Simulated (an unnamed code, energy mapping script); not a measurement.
# EuO: J from the energies of magnetic orders, part 3 of 3

Wanted: the magnetic order of EuO, its couplings and an estimate of its ordering temperature, by PBE+U (6 eV).

PBE with U = 6 eV on Eu f, ortho-atomic projectors; plane waves, U on orthogonalised atomic orbitals unless named otherwise, collinear spin, no spin–orbit coupling.

So far. Step 9 (Order 6: uncompensated ++−, cell C of 6 atoms): The run ends ferrimagnetic, 15.08 meV a magnetic atom above the parallel order of its cell. Step 10 (Run 7 (parallel; cell D, 6 atoms)): The run ends ferromagnetic. For each magnetic atom its energy differs from the parallel run of the first cell by -0.06 meV, an error that one common reference would have brought in.

## 11. Order 8: uncompensated ++−, cell D of 6 atoms

This order reverses 6.67 of the 12 neighbours at 3.64 Å, 2.67 of the 6 neighbours at 5.14 Å and 8 of the 24 neighbours at 6.30 Å, counted for an average magnetic atom.

input.yaml reads:

```yaml
crystal:
  lattice:
    - [0.0, -2.57195, -2.57195]
    - [-5.1439, 0.0, 0.0]
    - [2.57195, 5.1439, -2.57195]
  atoms:
    - { symbol: Eu, position: [0.666666667, 0.666666667, 0.333333333], spin: 7.0 }
    - { symbol: Eu, position: [0.333333333, 0.333333333, 0.666666667], spin: 7.0 }
    - { symbol: Eu, position: [0.0, 0.0, 0.0], spin: -7.0 }
    - { symbol: O, position: [0.666666667, 0.166666667, 0.333333333] }
    - { symbol: O, position: [0.333333333, 0.833333333, 0.666666667] }
    - { symbol: O, position: [0.0, 0.5, 0.0] }
magnetization:
  spin_polarized: true
kpoints:
  mp_grid: { grid: [8, 8, 8] }
hamiltonian:
  xc: pbe
  hubbard:
    sites:
      - { species: Eu, l: f, u_eff: 6.0 }
      - { site: 0, l: f, u_eff: 6.0, starting_ns: [{ spin: up, occupation_matrix: eu1_major }, { spin: down, occupation_matrix: eu1_minor }] }
      - { site: 1, l: f, u_eff: 6.0, starting_ns: [{ spin: up, occupation_matrix: eu1_major }, { spin: down, occupation_matrix: eu1_minor }] }
      - { site: 2, l: f, u_eff: 6.0, starting_ns: [{ spin: up, occupation_matrix: eu1_minor }, { spin: down, occupation_matrix: eu1_major }] }
    projectors: ortho-atomic
    occupation_matrices:
      eu1_major:
        matrix:
          - [0.989, 0.0, 0.0, 0.0, 0.0, 0.0, 0.0]
          - [0.0, 0.992, 0.0, 0.0, 0.0, 0.002, 0.0]
          - [0.0, 0.0, 0.992, 0.0, 0.0, 0.0, -0.002]
          - [0.0, 0.0, 0.0, 0.993, 0.0, 0.0, 0.0]
          - [0.0, 0.0, 0.0, 0.0, 0.987, 0.0, 0.0]
          - [0.0, 0.002, 0.0, 0.0, 0.0, 0.99, 0.0]
          - [0.0, 0.0, -0.002, 0.0, 0.0, 0.0, 0.99]
      eu1_minor:
        matrix:
          - [0.005, 0.0, 0.0, 0.0, 0.0, 0.0, 0.0]
          - [0.0, 0.003, 0.0, 0.0, 0.0, -0.001, 0.0]
          - [0.0, 0.0, 0.003, 0.0, 0.0, 0.0, 0.001]
          - [0.0, 0.0, 0.0, 0.002, 0.0, 0.0, 0.0]
          - [0.0, 0.0, 0.0, 0.0, 0.001, 0.0, 0.0]
          - [0.0, -0.001, 0.0, 0.0, 0.0, 0.003, 0.0]
          - [0.0, 0.0, 0.001, 0.0, 0.0, 0.0, 0.003]
scf:
  occupations: { method: fermi_dirac, width: 0.05 }
output:
  eigenvalues: true
```

Run with:

```console
dft run input.yaml --threads 4 --pin off --max-ram 8192MiB --backend cpu --events-out ev --progress --plain --runs-dir out
```

Numbers of over 12 decimals in the logs are rounded to 6 here.

The log of the run:

```text
[...]
Crystal: 6 atoms, lattice volume = 102.080 Å³
Basis set: ecut = 420 eV, 2005 PW (Γ)
Bands: 54, of which v1, the nominal top of the filled ones, is band 35 counted from 1 (34 counted from 0)
Symmetry: 4 space group operations
k-points: 150 of 512
[...]
Starting moments: Σ|m| = 21 μB on 3 of 6 sites
[...]
k-point 1 ↑: bands = [... 31 lower, 12.0275, 12.0812, 12.0855, 12.1958, 12.4977, 12.5482, 12.5612, 14.4216, ... 15 higher]
  k-point 2 ↑: bands = [... 31 lower, 12.0772, 12.0875, 12.0970, 12.2468, 12.3918, 12.4788, 12.5028, 14.1274, ... 15 higher]
  k-point 149 ↓: bands = [... 31 lower, 16.2710, 16.3854, 16.9809, 16.9865, 17.7552, 18.1188, 19.0928, 19.3493, ... 15 higher]
Occupation matrices written to <dir>
[key lines of the parts left out:]
SCF converged after 14 iterations
Magnetization: 7.0000 μB (38.0000 up, 31.0000 down)
Free energy (F): -28009.511773 eV
Fermi energy:    12.974697 eV
```

Run time: 47 s. Hardware: 4 threads of Arm Neoverse V1, shared host; peak memory 1.6 GiB; 3 min of CPU time.

The run ends ferrimagnetic, 19.63 meV a magnetic atom above the parallel order of its cell.

## 12. Parallel start in cell E (6 atoms)

A new cell needs its own zero of energy.

This run holds the same structure in another cell (b 5.144 → 3.637 Å, c 6.300 → 8.909 Å, α 114.1 → 90.0°, β 106.8 → 90.0°, γ 90.0 → 120.0°).

input.yaml reads:

```yaml
crystal:
  lattice:
    - [0.0, 2.57195, 2.57195]
    - [-2.57195, 0.0, -2.57195]
    - [-5.1439, -5.1439, 5.1439]
  atoms:
    - { symbol: Eu, position: [0.0, 0.0, 0.0], spin: 7.0 }
    - { symbol: Eu, position: [0.333333333, 0.666666667, 0.666666667], spin: 7.0 }
    - { symbol: Eu, position: [0.666666667, 0.333333333, 0.333333333], spin: 7.0 }
    - { symbol: O, position: [0.666666667, 0.333333333, 0.833333333] }
    - { symbol: O, position: [0.0, 0.0, 0.5] }
    - { symbol: O, position: [0.333333333, 0.666666667, 0.166666667] }
magnetization:
  spin_polarized: true
kpoints:
  mp_grid: { grid: [8, 8, 3] }
hamiltonian:
  xc: pbe
  hubbard:
    sites:
      - { species: Eu, l: f, u_eff: 6.0 }
      - { site: 0, l: f, u_eff: 6.0, starting_ns: [{ spin: up, occupation_matrix: eu1_major }, { spin: down, occupation_matrix: eu1_minor }] }
      - { site: 1, l: f, u_eff: 6.0, starting_ns: [{ spin: up, occupation_matrix: eu1_major }, { spin: down, occupation_matrix: eu1_minor }] }
      - { site: 2, l: f, u_eff: 6.0, starting_ns: [{ spin: up, occupation_matrix: eu1_major }, { spin: down, occupation_matrix: eu1_minor }] }
    projectors: ortho-atomic
    occupation_matrices:
      eu1_major:
        matrix:
          - [0.989, 0.0, 0.0, 0.0, 0.0, 0.0, 0.0]
          - [0.0, 0.992, 0.0, 0.0, 0.0, 0.002, 0.0]
          - [0.0, 0.0, 0.992, 0.0, 0.0, 0.0, -0.002]
          - [0.0, 0.0, 0.0, 0.993, 0.0, 0.0, 0.0]
          - [0.0, 0.0, 0.0, 0.0, 0.987, 0.0, 0.0]
          - [0.0, 0.002, 0.0, 0.0, 0.0, 0.99, 0.0]
          - [0.0, 0.0, -0.002, 0.0, 0.0, 0.0, 0.99]
      eu1_minor:
        matrix:
          - [0.005, 0.0, 0.0, 0.0, 0.0, 0.0, 0.0]
          - [0.0, 0.003, 0.0, 0.0, 0.0, -0.001, 0.0]
          - [0.0, 0.0, 0.003, 0.0, 0.0, 0.0, 0.001]
          - [0.0, 0.0, 0.0, 0.002, 0.0, 0.0, 0.0]
          - [0.0, 0.0, 0.0, 0.0, 0.001, 0.0, 0.0]
          - [0.0, -0.001, 0.0, 0.0, 0.0, 0.003, 0.0]
          - [0.0, 0.0, 0.001, 0.0, 0.0, 0.0, 0.003]
scf:
  occupations: { method: fermi_dirac, width: 0.05 }
output:
  eigenvalues: true
```

The log of the run:

```text
[...]
Crystal: 6 atoms, lattice volume = 102.080 Å³
Basis set: ecut = 420 eV, 1961 PW (Γ)
Bands: 54, of which v1, the nominal top of the filled ones, is band 35 counted from 1 (34 counted from 0)
Symmetry: 12 space group operations
k-points: 57 of 192
[...]
Starting moments: Σ|m| = 21 μB on 3 of 6 sites
[...]
k-point 1 ↑: bands = [... 31 lower, 12.0002, 12.0002, 12.0234, 12.0234, 12.0389, 12.0430, 12.0458, 12.0512, ... 15 higher]
  k-point 2 ↑: bands = [... 31 lower, 11.9929, 12.0018, 12.0077, 12.0230, 12.0376, 12.0383, 12.0838, 12.0957, ... 15 higher]
  k-point 56 ↓: bands = [... 31 lower, 19.9585, 20.1101, 20.1926, 20.7388, 21.3192, 21.9445, 21.9838, 21.9848, ... 15 higher]
Occupation matrices written to <dir>
[key lines of the parts left out:]
SCF converged after 13 iterations
Magnetization: 21.0000 μB (45.0000 up, 24.0000 down)
Free energy (F): -28009.570791 eV
Fermi energy:    12.901573 eV
```

Wall time 19 s (4 threads); peak memory 0.83 GiB; 66 s of CPU time.

The run ends ferromagnetic. For each magnetic atom its energy differs from the parallel run of the first cell by 0.06 meV, an error that one common reference would have brought in.

## 13. Uncompensated ++− start in cell E (6 atoms)

This order reverses 4 of the 12 neighbours at 3.64 Å, 4 of the 6 neighbours at 5.14 Å and 12 of the 24 neighbours at 6.30 Å, counted for an average magnetic atom.

input.yaml: that of step 12 with these lines changed.

```diff
@@ -8,3 +8,3 @@
     - { symbol: Eu, position: [0.333333333, 0.666666667, 0.666666667], spin: 7.0 }
-    - { symbol: Eu, position: [0.666666667, 0.333333333, 0.333333333], spin: 7.0 }
+    - { symbol: Eu, position: [0.666666667, 0.333333333, 0.333333333], spin: -7.0 }
     - { symbol: O, position: [0.666666667, 0.333333333, 0.833333333] }
@@ -23,3 +23,3 @@
       - { site: 1, l: f, u_eff: 6.0, starting_ns: [{ spin: up, occupation_matrix: eu1_major }, { spin: down, occupation_matrix: eu1_minor }] }
-      - { site: 2, l: f, u_eff: 6.0, starting_ns: [{ spin: up, occupation_matrix: eu1_major }, { spin: down, occupation_matrix: eu1_minor }] }
+      - { site: 2, l: f, u_eff: 6.0, starting_ns: [{ spin: up, occupation_matrix: eu1_minor }, { spin: down, occupation_matrix: eu1_major }] }
     projectors: ortho-atomic
```

The log of the run:

```text
[...]
Crystal: 6 atoms, lattice volume = 102.080 Å³
Basis set: ecut = 420 eV, 1961 PW (Γ)
Bands: 54, of which v1, the nominal top of the filled ones, is band 35 counted from 1 (34 counted from 0)
Symmetry: 4 space group operations
k-points: 57 of 192
[...]
Starting moments: Σ|m| = 21 μB on 3 of 6 sites
[...]
k-point 1 ↑: bands = [... 31 lower, 12.0828, 12.1433, 12.1995, 12.1995, 12.4857, 12.5564, 12.5564, 14.7823, ... 15 higher]
  k-point 2 ↑: bands = [... 31 lower, 12.0710, 12.1357, 12.1386, 12.1779, 12.4253, 12.4826, 12.5341, 14.8324, ... 15 higher]
  k-point 56 ↓: bands = [... 31 lower, 13.9108, 15.1638, 16.9249, 18.2383, 18.4811, 18.7413, 19.2009, 19.5620, ... 15 higher]
Occupation matrices written to <dir>
[key lines of the parts left out:]
SCF converged after 14 iterations
Magnetization: 7.0000 μB (38.0000 up, 31.0000 down)
Free energy (F): -28009.529083 eV
Fermi energy:    12.961650 eV
```

The job ended after 16 s (4 threads; peak memory 0.85 GiB; 63 s of CPU time).

The run ends ferrimagnetic, 13.74 meV a magnetic atom above the parallel order of its cell.

## 14. Mapping onto a Heisenberg model

Each energy difference is a sum of couplings weighted by the pairs that the order reverses. A few near shells are fitted to the differences by least squares. Energies are those extrapolated to zero occupation width, not the free energies F.

Energies from the parallel order of the same cell:

```tsv
order	atoms	energy (meV a magnetic atom)	moments (μB)	moments kept as typed	opposed neighbours at 3.64, 5.14, 6.30 Å
parallel in cell A	4	0.00	6.76	yes	0, 0, 0
compensated +− in cell A	4	20.21	6.75	yes	6, 6, 12
parallel in cell B	4	0.00	6.76	yes	0, 0, 0
compensated +− in cell B	4	20.93	6.75	yes	8, 0, 16
parallel in cell C	6	0.00	6.76	yes	0, 0, 0
uncompensated ++− in cell C	6	15.08	6.75 to 6.76	yes	5.33, 1.33, 16
parallel in cell D	6	0.00	6.76	yes	0, 0, 0
uncompensated ++− in cell D	6	19.63	6.75 to 6.75	yes	6.67, 2.67, 8
parallel in cell E	6	0.00	6.76	yes	0, 0, 0
uncompensated ++− in cell E	6	13.74	6.75	yes	4, 4, 12
```

The Heisenberg fit (each pair counts twice, positive J is ferromagnetic):

```tsv
pair	distance (Å)	neighbours	J (meV)
Eu–Eu	3.64	12	1.30
Eu–Eu	5.14	6	0.382
Eu–Eu	6.30	24	0.00288
Eu–Eu	7.28	12	0.0156
```

Adding the shell at 8.13 Å gives 1.3, 0.38, 0.0013, 0.017 and 0.0073 meV and a mean-field temperature of 141 K, an exact solve that tests nothing.

In mean field these couplings order at 140 K, at q = 0 (the pattern repeats with the chemical cell).

## 15. Finite temperature

Mean field ignores fluctuations and overstates the ordering temperature, so the model is also sampled. The heat capacity peaks where order sets in.

Classical unit spins with these couplings on 8×8×8 copies of a cell that holds the lowest order (512 spins), heat-bath sweeps, cooled from random directions, 831 sweeps to settle and 2493 measured at each temperature, averaged over 4 runs.

```tsv
T (K)	order along the lowest pattern	net moment	heat capacity (k_B a spin)
16.9	0.95	0.95	1.00
28.8	0.91	0.91	1.06
46.8	0.85	0.85	1.21
58.7	0.81	0.81	1.30
70.7	0.75	0.75	1.37
88.7	0.65	0.65	1.64
101	0.55	0.55	1.98
107	0.48	0.48	2.13
113	0.40	0.40	2.18
125	0.21	0.21	1.14
143	0.12	0.12	0.37
154	0.10	0.10	0.25
```

The smoothed heat capacity peaks at 109 K.

## 16. What came out

```yaml
lowest_order_tried: parallel
largest_fitted_value_eu_eu_at_3p64_a: 1.30 meV
ordering_temperature_mean_field: 140 K
heat_capacity_peak_monte_carlo: 109 K
```

**Reading.** Of the orders tried, EuO prefers parallel moments under PBE+U (6 eV), and the heat capacity of the fitted model peaks near 109 K (Monte Carlo, classical spins). The largest fitted coupling is the Eu–Eu pair at 3.64 Å, ferromagnetic at 1.3 meV, across a ligand at about 90°. The orders also reverse pairs at 8.13 Å, which are not fitted, so the fitted values hold their part too. With 5 differences for 4 couplings the fit misses by 0.090 meV at most, a small part of the spread. In the fitted orders moments change by up to 0.23 % against the parallel run of the same cell, so their size stays put. Monte Carlo puts the peak at 0.77 of the mean-field temperature, since mean field leaves out fluctuations. In tests on simple cubic and body-centred models such peaks lay 5 to 6 % under the bulk value. The parallel order holds 7 μB a magnetic atom, spin 3.5; the common factor (S+1)/S would raise the classical 109 K to 140 K, a correction that often overshoots. The classical value and the one scaled by (S+1)/S differ by a factor of 1.3, so closeness of either to the measured temperature is partly a matter of convention.

Computed beside measured:

| quantity | measured | PBE+U (6 eV), Monte Carlo | PBE+U (6 eV), Monte Carlo × (S+1)/S |
| --- | --- | --- | --- |
| ordering temperature (spin model) (K) | 69 | 109 (+57.7 %) | 140 (+102.7 %) |

Measured values from arxiv:1611.07465 (2016).

Verdict: The ordering temperature is off by +57.7 % at PBE+U (6 eV), Monte Carlo: a clear miss. No cell relaxation is part of this session.

[Logs and program files are shortened in this print: banners, set-up blocks, solver, clock and traceback lines can be left out without a mark of their own.]

[Logs are printed without paths, hosts, clocks, repeated set-up lines and the standing remarks that a program may print on its own settings, such as how far it seeks lower states.]

[Hosts, paths, dates, database ids (printed as entryN), source tags and the programs' standing remarks are cut or masked in the printed files.]

[Where a cell is said to come from a database of computed structures, the database is the Materials Project.]
